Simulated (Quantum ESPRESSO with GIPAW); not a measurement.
# Working through the 17O shielding tensor of SiO2

A GIPAW calculation (PBEsol, plane-wave PAW, Quantum ESPRESSO with GIPAW in a patched development version; no macroscopic shape term) gives this shielding tensor, in ppm and Cartesian axes, for one O site of SiO2 (atom 7; bridging Si-O-Si, 148°; site symmetry 1):

```
    206.29      -17.04      -31.79
    -16.70      199.07       23.26
    -30.62       23.93      233.13
```

The cell is the R-3 form of a database entry, atoms relaxed, static and at 0 K.

**Task.** Find the isotropic shielding, the principal values, span and skew, and the reduced anisotropy and asymmetry.

1. The isotropic value is a third of the trace: (206.29 + 199.07 + 233.13) / 3 = 212.8 ppm.

2. Line positions depend to first order on the symmetric part alone, (σ + σᵀ)/2. The antisymmetric part, at most 0.6 ppm here, drops out. Less the isotropic value, the symmetric part is

```
     -6.54      -16.87      -31.20
    -16.87      -13.76       23.60
    -31.20       23.60       20.30
```

3. For this traceless matrix D, let p = tr(D²)/6 = 712.4 and q = det(D)/2 = 18966. With φ = arccos(q / p^(3/2)) / 3 = 1.36°, the eigenvalues are 2√p cos(φ + 120°·m): 53.4, -25.6 and -27.8. So σ11 = 185.0, σ22 = 187.2 and σ33 = 266.2 ppm.

4. Span Ω = σ33 − σ11 = 81.1 ppm. Skew κ = 3(σ_iso − σ22)/Ω = 0.95.

5. In the Haeberlen order, zz is the value farthest from σ_iso (266.2), yy the nearest (187.2). The reduced anisotropy is σ_zz − σ_iso = 53.4 ppm and η = (σ_yy − σ_xx)/(σ_zz − σ_iso) = 0.04.

6. From the shielding alone, a static powder pattern of a rigid site is 81.1 ppm wide, with its peak 78.9 ppm from the most shielded edge; the quadrupolar coupling of this nucleus reshapes it and can swamp it.

Wall times in the study that this comes from, which may hold more runs than are used here (PBEsol, SiO2, 18 atoms, k-mesh 3×3×3, cutoff 55 Ry), all on 4 MPI ranks of Arm Neoverse V1, shared host:

| program | run | wall time |
| --- | --- | --- |
| Quantum ESPRESSO | SCF | 4.7 min |
| Quantum ESPRESSO's gipaw.x | NMR shieldings | 20 min |

Each time is that of one step. Some steps read the files of earlier runs, which need not all be listed here.

[Banner, clock, file and message-heading lines were taken out of the pw.x and gipaw.x logs.]

[Logs are printed without paths, hosts, clocks, repeated set-up lines and the standing remarks that a program may print on its own settings, such as how far it seeks lower states.]

[Hosts, paths, dates, database ids (printed as entryN), source tags and the programs' standing remarks are cut or masked in the printed files.]

[This study's Quantum ESPRESSO runs used a patched development version (8.0dev).]
